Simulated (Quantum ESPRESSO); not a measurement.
# N (P4_2/mnm): Raman and infrared activity

Wanted: vibrational spectra of N (P4_2/mnm) from linear and non-linear response.

Program: Quantum ESPRESSO 8.0 development, patched. Level of theory: DFT LDA, scalar-relativistic, plane waves, PseudoDojo norm-conserving pseudopotentials. Results are calculated unless marked as measured.

## 1. Starting point

Symmetry: P4_2/mnm, No. 136, tetragonal system. The conventional cell has a = 4.084 Å, b = 4.084 Å, c = 5.346 Å, α = 90.00°, β = 90.00°, γ = 90.00°. Nearest to N lie 1 N at 1.11 Å.

Structure file:

```
N
1.0
     4.08406    0.00000    0.00000
     0.00000    4.08406    0.00000
     0.00000    0.00000    5.34591
N
4
Cartesian
  3.6931 3.6931 0.0000
  2.4330 1.6511 2.6730
  0.3909 0.3909 0.0000
  1.6511 2.4330 2.6730
```

## 2. A probe with smearing

A cheap run with smearing and empty bands tells whether the crystal has a gap, which decides between fixed occupations and smearing later on.

Input file probe.in:

```
&control
   calculation = 'scf'
   prefix = 'x'
   outdir = './tmp'
   pseudo_dir = './pseudo'
   tprnfor = .true.
   tstress = .true.
   verbosity = 'high'
/
&system
   ibrav = 6
   celldm(1) = 7.7177586
   celldm(3) = 1.30896967
   nat = 4
   ntyp = 1
   ecutwfc = 84.0
   occupations = 'smearing'
   smearing = 'gaussian'
   degauss = 0.01
/
&electrons
   conv_thr = 1.0d-07
   mixing_beta = 0.7
   electron_maxstep = 100
/
ATOMIC_SPECIES
 N      14.0070  N.upf
ATOMIC_POSITIONS crystal
 N      0.904275200   0.904275200   0.000000000
 N      0.595724800   0.404275200   0.500000000
 N      0.095724800   0.095724800   0.000000000
 N      0.404275200   0.595724800   0.500000000
K_POINTS automatic
 4 4 4 0 0 0
```

Launch:

```console
OMP_NUM_THREADS=1 mpirun -n 4 pw.x -nk 4 -in probe.in > probe.out
```

Log:

```text
[banners, grids, parts of the stress and lines that vanish by symmetry left out]
Program PWSCF v.8.0dev
     bravais-lattice index     =            6
     lattice parameter (alat)  =       7.7178  a.u.
[...]
kinetic-energy cutoff     =      84.0000  Ry
     charge density cutoff     =     336.0000  Ry
     scf convergence threshold =      1.0E-07
[...]
Exchange-correlation= SLA-PW-NOGX-NOGC
                           (   1   4   0   0   0   0   0)
[...]
16 Sym. Ops., with inversion, found ( 8 have fractional translation)
[...]
(     0          1          0      )
                  (     0          0          1      )
[...]
(  0.0000000  1.0000000  0.0000000 )
                  (  0.0000000  0.0000000  1.0000000 )
[...]
(     0         -1          0      )
[...]
( -1.0000000  0.0000000  0.0000000 )       (  0.5000000 )
                  (  0.0000000  0.0000000 -1.0000000 )       (  0.6544848 )
[...]
number of k points=    18  Gaussian smearing, width (Ry)=  0.0100
[...]
End of self-consistent calculation
[...]
the Fermi energy is    -3.1161 ev
!    total energy              =     -82.81237065 Ry
[...]
convergence has been achieved in   5 iterations
[...]
atom    1 type  1   force =     0.03161964    0.03161964    0.00000000
     atom    2 type  1   force =    -0.03161964    0.03161964    0.00000000
     atom    3 type  1   force =    -0.03161964   -0.03161964   -0.00000000
     atom    4 type  1   force =     0.03161964   -0.03161964   -0.00000000
[...]
Total force =     0.089434     Total SCF correction =     0.000020
[...]
total   stress  (Ry/bohr**3)                   (kbar)     P=      -21.44
[...]
XML data file, charge density, pseudopotentials, collected wavefunctions

   JOB DONE.
```

Wall time 5.5 s (4 MPI ranks of Arm Neoverse V1, shared host).

Numbers from this step:

* volume per atom: 22.29 Å³
* pressure: -2.144 GPa
* gap on the k-mesh: 6.719 eV

A gap of 6.7 eV opens on this mesh, so the crystal is taken as an insulator; the start stands at -2.1 GPa.

## 3. Relaxation

The relaxation runs at a cutoff a fifth above that of the response, since stress converges more slowly with the basis than frequencies do. Forces and stress are brought to rest with tight thresholds.

Input file relax.in:

```
&control
   calculation = 'vc-relax'
   prefix = 'x'
   outdir = './tmp'
   pseudo_dir = './pseudo'
   tprnfor = .true.
   tstress = .true.
   forc_conv_thr = 2.0d-05
   etot_conv_thr = 1.0d-07
   nstep = 40
/
&system
   ibrav = 6
   celldm(1) = 7.7177586
   celldm(3) = 1.30896967
   nat = 4
   ntyp = 1
   ecutwfc = 101
   occupations = 'fixed'
   nbnd = 12
/
&electrons
   conv_thr = 1.0d-11
   mixing_beta = 0.7
   electron_maxstep = 100
/
&ions
/
&cell
   press_conv_thr = 0.2
/
ATOMIC_SPECIES
 N      14.0070  N.upf
ATOMIC_POSITIONS crystal
 N      0.904275200   0.904275200   0.000000000
 N      0.595724800   0.404275200   0.500000000
 N      0.095724800   0.095724800   0.000000000
 N      0.404275200   0.595724800   0.500000000
K_POINTS automatic
 6 6 4 0 0 0
```

Launch:

```console
OMP_NUM_THREADS=1 mpirun -n 4 pw.x -nk 4 -in relax.in > relax.out
```

Log:

```text
[banners, grids, parts of the stress and lines that vanish by symmetry left out]
[banner, memory and clock lines left out]
Program PWSCF v.8.0dev

[...]
kinetic-energy cutoff     =     101.0000  Ry
     charge density cutoff     =     404.0000  Ry
     scf convergence threshold =      1.0E-11
[...]
energy convergence thresh.=      1.0E-07
     force convergence thresh. =      2.0E-05
     press convergence thresh. =      2.0E-01
     Exchange-correlation= SLA-PW-NOGX-NOGC
                           (   1   4   0   0   0   0   0)
[...]
16 Sym. Ops., with inversion, found ( 8 have fractional translation)
[...]
number of k points=    30
[...]
End of self-consistent calculation
[...]
highest occupied, lowest unoccupied level (ev):    -5.6641    1.0553
!    total energy              =     -82.81242503 Ry
[...]
convergence has been achieved in   9 iterations
[...]
atom    1 type  1   force =     0.03164297    0.03164297   -0.00000000
     atom    2 type  1   force =    -0.03164297    0.03164297   -0.00000000
     atom    3 type  1   force =    -0.03164297   -0.03164297    0.00000000
     atom    4 type  1   force =     0.03164297   -0.03164297    0.00000000
     Total force =     0.089500     Total SCF correction =     0.000001
[...]
total   stress  (Ry/bohr**3)                   (kbar)     P=      -21.43
[...]
number of bfgs steps    =   0
[...]
CELL_PARAMETERS (alat=  7.71775860)
[...]
ATOMIC_POSITIONS (crystal)
N                0.9083752212        0.9083752212       -0.0000000000
N                0.5916247788        0.4083752212        0.5000000000
N                0.0916247788        0.0916247788        0.0000000000
N                0.4083752212        0.5916247788        0.5000000000
[...]
New effective cutoffs (rho, wfc):  407.60  101.99
[...]
End of self-consistent calculation
[...]
highest occupied, lowest unoccupied level (ev):    -5.7214    1.6230
!    total energy              =     -82.79019441 Ry
[...]
convergence has been achieved in   8 iterations
[...]
atom    1 type  1   force =    -0.20612778   -0.20612778    0.00000000
     atom    2 type  1   force =     0.20612778   -0.20612778    0.00000000
     atom    3 type  1   force =     0.20612778    0.20612778   -0.00000000
     atom    4 type  1   force =    -0.20612778    0.20612778    0.00000000
     Total force =     0.583017     Total SCF correction =     0.000002
[...]
total   stress  (Ry/bohr**3)                   (kbar)     P=       89.46
[...]
number of bfgs steps    =   1
[...]
CELL_PARAMETERS (alat=  7.71775860)
[...]
ATOMIC_POSITIONS (crystal)
[...]
New effective cutoffs (rho, wfc):  404.37  101.13
[...]
End of self-consistent calculation
[...]
highest occupied, lowest unoccupied level (ev):    -5.6719    1.1362
!    total energy              =     -82.81316485 Ry
[...]
convergence has been achieved in   8 iterations
[...]
atom    1 type  1   force =     0.00190065    0.00190065    0.00000000
     atom    2 type  1   force =    -0.00190065    0.00190065   -0.00000000
     atom    3 type  1   force =    -0.00190065   -0.00190065    0.00000000
     atom    4 type  1   force =     0.00190065   -0.00190065   -0.00000000
     Total force =     0.005376     Total SCF correction =     0.000002
[...]
atom    4 type  1   force =    -0.00015027    0.00015027    0.00000000
     Total force =     0.000425     Total SCF correction =     0.000000
[...]
total   stress  (Ry/bohr**3)                   (kbar)     P=        0.10
[...]
number of bfgs steps    =  21
[...]
highest occupied, lowest unoccupied level (ev):    -4.0746    2.0225
!    total energy              =     -82.81749866 Ry
[...]
convergence has been achieved in   6 iterations
[...]
atom    1 type  1   force =    -0.00013924   -0.00013924    0.00000000
     atom    2 type  1   force =     0.00013924   -0.00013924   -0.00000000
     atom    3 type  1   force =     0.00013924    0.00013924    0.00000000
     atom    4 type  1   force =    -0.00013924    0.00013924    0.00000000
     Total force =     0.000394     Total SCF correction =     0.000000
[...]
total   stress  (Ry/bohr**3)                   (kbar)     P=        0.10
[...]
number of bfgs steps    =  22
[...]
highest occupied, lowest unoccupied level (ev):    -4.0679    2.0262
!    total energy              =     -82.81750865 Ry
[...]
convergence has been achieved in   6 iterations
[...]
Total force =     0.000352     Total SCF correction =     0.000000
[...]
total   stress  (Ry/bohr**3)                   (kbar)     P=        0.09
[...]
number of bfgs steps    =  23
[...]
New effective cutoffs (rho, wfc):  488.36  122.50
[...]
highest occupied, lowest unoccupied level (ev):    -4.0595    2.0307
!    total energy              =     -82.81751487 Ry
[...]
convergence has been achieved in   6 iterations
[...]
Total force =     0.000253     Total SCF correction =     0.000000
[...]
total   stress  (Ry/bohr**3)                   (kbar)     P=        0.07
[...]
number of bfgs steps    =  24
[...]
CELL_PARAMETERS (alat=  7.71775860)
[...]
ATOMIC_POSITIONS (crystal)
[...]
New effective cutoffs (rho, wfc):  488.52  122.55
[...]
End of self-consistent calculation
[...]
highest occupied, lowest unoccupied level (ev):    -4.0609    2.0297
!    total energy              =     -82.81751493 Ry
[...]
convergence has been achieved in   5 iterations
[...]
Total force =     0.000008     Total SCF correction =     0.000000
[...]
total   stress  (Ry/bohr**3)                   (kbar)     P=       -0.00
[...]
bfgs converged in  27 scf cycles and  25 bfgs steps
[...]
End of BFGS Geometry Optimization
     Final enthalpy           =     -82.8175149286 Ry
     File ./tmp/x.bfgs deleted, as requested
[...]
CELL_PARAMETERS (alat=  7.71775860)
[...]
ATOMIC_POSITIONS (crystal)
[...]
N                0.1046606270        0.1046606270       -0.0000000000
N                0.3953393730        0.6046606270        0.5000000000
[...]
Final scf calculation at the relaxed structure.
[...]
kinetic-energy cutoff     =     101.0000  Ry
     charge density cutoff     =     404.0000  Ry
     scf convergence threshold =      4.5E-13
[...]
press convergence thresh. =      2.0E-01
     Exchange-correlation= SLA-PW-NOGX-NOGC
                           (   1   4   0   0   0   0   0)
[...]
16 Sym. Ops., with inversion, found ( 8 have fractional translation)
[...]
number of k points=    30
[...]
End of self-consistent calculation
[...]
highest occupied, lowest unoccupied level (ev):    -4.0609    2.0297
!    total energy              =     -82.81747949 Ry
[...]
convergence has been achieved in   9 iterations
[...]
atom    3 type  1   force =    -0.00000334   -0.00000334   -0.00000000
     atom    4 type  1   force =     0.00000334   -0.00000334    0.00000000
     Total force =     0.000009     Total SCF correction =     0.000000
[...]
total   stress  (Ry/bohr**3)                   (kbar)     P=       -0.10
[...]
XML data file, charge density, pseudopotentials, collected wavefunctions
```

It took 5.8 min on 4 MPI ranks; 23 min of CPU time.

Step by step (22 of 28):

```csv
step,energy less that of the first step (eV),largest force (eV/Å),volume (Å³)
1,0.0000,1.1506,89.17
2,0.3025,7.4950,88.20
4,-0.0112,0.0378,88.74
5,-0.0127,0.0932,88.34
6,-0.0150,0.1397,87.73
7,-0.0183,0.1867,86.82
9,-0.0305,0.3104,83.49
10,-0.0406,0.4137,80.58
11,-0.0530,0.5849,76.35
13,-0.0649,0.7026,69.51
14,-0.0685,0.0042,68.69
15,-0.0686,0.0096,68.32
16,-0.0686,0.0070,68.31
18,-0.0686,0.0066,68.30
19,-0.0686,0.0065,68.30
20,-0.0687,0.0063,68.30
22,-0.0688,0.0058,68.28
23,-0.0689,0.0055,68.26
24,-0.0690,0.0051,68.23
25,-0.0692,0.0045,68.21
27,-0.0693,0.0001,68.20
28,-0.0688,0.0001,68.20
```

```csv
"conventional cell, symmetrised",before,after,change
a (Å),4.084,3.707,-9.2 %
b (Å),4.084,3.707,-9.2 %
c (Å),5.346,4.962,-7.2 %
volume (Å³/atom),22.29,17.05,-23.5 %
```

The atoms that moved most (Å, as changes of fractional coordinates times the final cell):

```csv
atom,dx,dy,dz,length
N3,0.033,0.033,0.000,0.047
N2,0.033,-0.033,0.000,0.047
N4,-0.033,0.033,0.000,0.047
N1,-0.033,-0.033,0.000,0.047
```

Final coordinates:

```
CELL_PARAMETERS angstrom
3.70731 0.00000 0.00000
0.00000 3.70731 0.00000
0.00000 0.00000 4.96195
ATOMIC_POSITIONS crystal
N 0.89534 0.89534 0.00000
N 0.60466 0.39534 0.50000
N 0.10466 0.10466 0.00000
N 0.39534 0.60466 0.50000
```

The last row of the table of steps is pw.x's closing run on a basis chosen anew for the final cell, so its energy can jump.

Read from the output:

```yaml
volume_per_atom: 17.05 Å³
pressure: -0.009333 GPa
gap_on_the_k_mesh: 6.091 eV
```

The volume changes by -23.5 % from the cell with which this run began.

## 4. Ground state

Perturbation theory inherits every error of the wavefunctions, so the threshold is set near the limit of the arithmetic. With a gap, occupations are fixed, which also allows the response to an electric field.

Input file scf.in:

```
&control
   calculation = 'scf'
   prefix = 'x'
   outdir = './tmp'
   pseudo_dir = './pseudo'
   tprnfor = .true.
   tstress = .true.
/
&system
   ibrav = 6
   celldm(1) = 7.00579403
   celldm(3) = 1.3384258
   nat = 4
   ntyp = 1
   ecutwfc = 84.0
   occupations = 'fixed'
   nbnd = 12
/
&electrons
   conv_thr = 1.0d-12
   mixing_beta = 0.7
   electron_maxstep = 100
/
ATOMIC_SPECIES
 N      14.0070  N.upf
ATOMIC_POSITIONS crystal
 N      0.895339373   0.895339373   0.000000000
 N      0.604660627   0.395339373   0.500000000
 N      0.104660627   0.104660627   0.000000000
 N      0.395339373   0.604660627   0.500000000
K_POINTS automatic
 8 8 4 0 0 0
```

Launch:

```console
OMP_NUM_THREADS=1 mpirun -n 4 pw.x -nk 4 -in scf.in > scf.out
```

Log:

```text
[banners, grids, parts of the stress and lines that vanish by symmetry left out]
[banner, memory and clock lines left out]
Program PWSCF v.8.0dev

[...]
kinetic-energy cutoff     =      84.0000  Ry
     charge density cutoff     =     336.0000  Ry
     scf convergence threshold =      1.0E-12
[...]
Exchange-correlation= SLA-PW-NOGX-NOGC
                           (   1   4   0   0   0   0   0)
[...]
16 Sym. Ops., with inversion, found ( 8 have fractional translation)
[...]
number of k points=    45
[...]
End of self-consistent calculation
[...]
highest occupied, lowest unoccupied level (ev):    -4.0608    2.0297
!    total energy              =     -82.81742448 Ry
[...]
convergence has been achieved in   9 iterations
[...]
atom    1 type  1   force =    -0.00001027   -0.00001027   -0.00000000
     atom    2 type  1   force =     0.00001027   -0.00001027   -0.00000000
     atom    3 type  1   force =     0.00001027    0.00001027   -0.00000000
     atom    4 type  1   force =    -0.00001027    0.00001027    0.00000000
     Total force =     0.000029     Total SCF correction =     0.000001
[...]
total   stress  (Ry/bohr**3)                   (kbar)     P=       -0.06
[...]
XML data file, charge density, pseudopotentials, collected wavefunctions
```

Run time: 17 s. Hardware: 4 MPI ranks.

Read from the output:

| Property | Result |
| --- | --- |
| pressure | -0.005667 GPa |

The cell stands at -0.0057 GPa, close enough for phonons.

(Part 1 of 2 ends here.)

[Host names and launcher messages were left out of these logs when they were recorded.]

[Logs are printed without paths, hosts, clocks, repeated set-up lines and the standing remarks that a program may print on its own settings, such as how far it seeks lower states.]

[Hosts, paths, dates, database ids (printed as entryN), source tags and the programs' standing remarks are cut or masked in the printed files.]
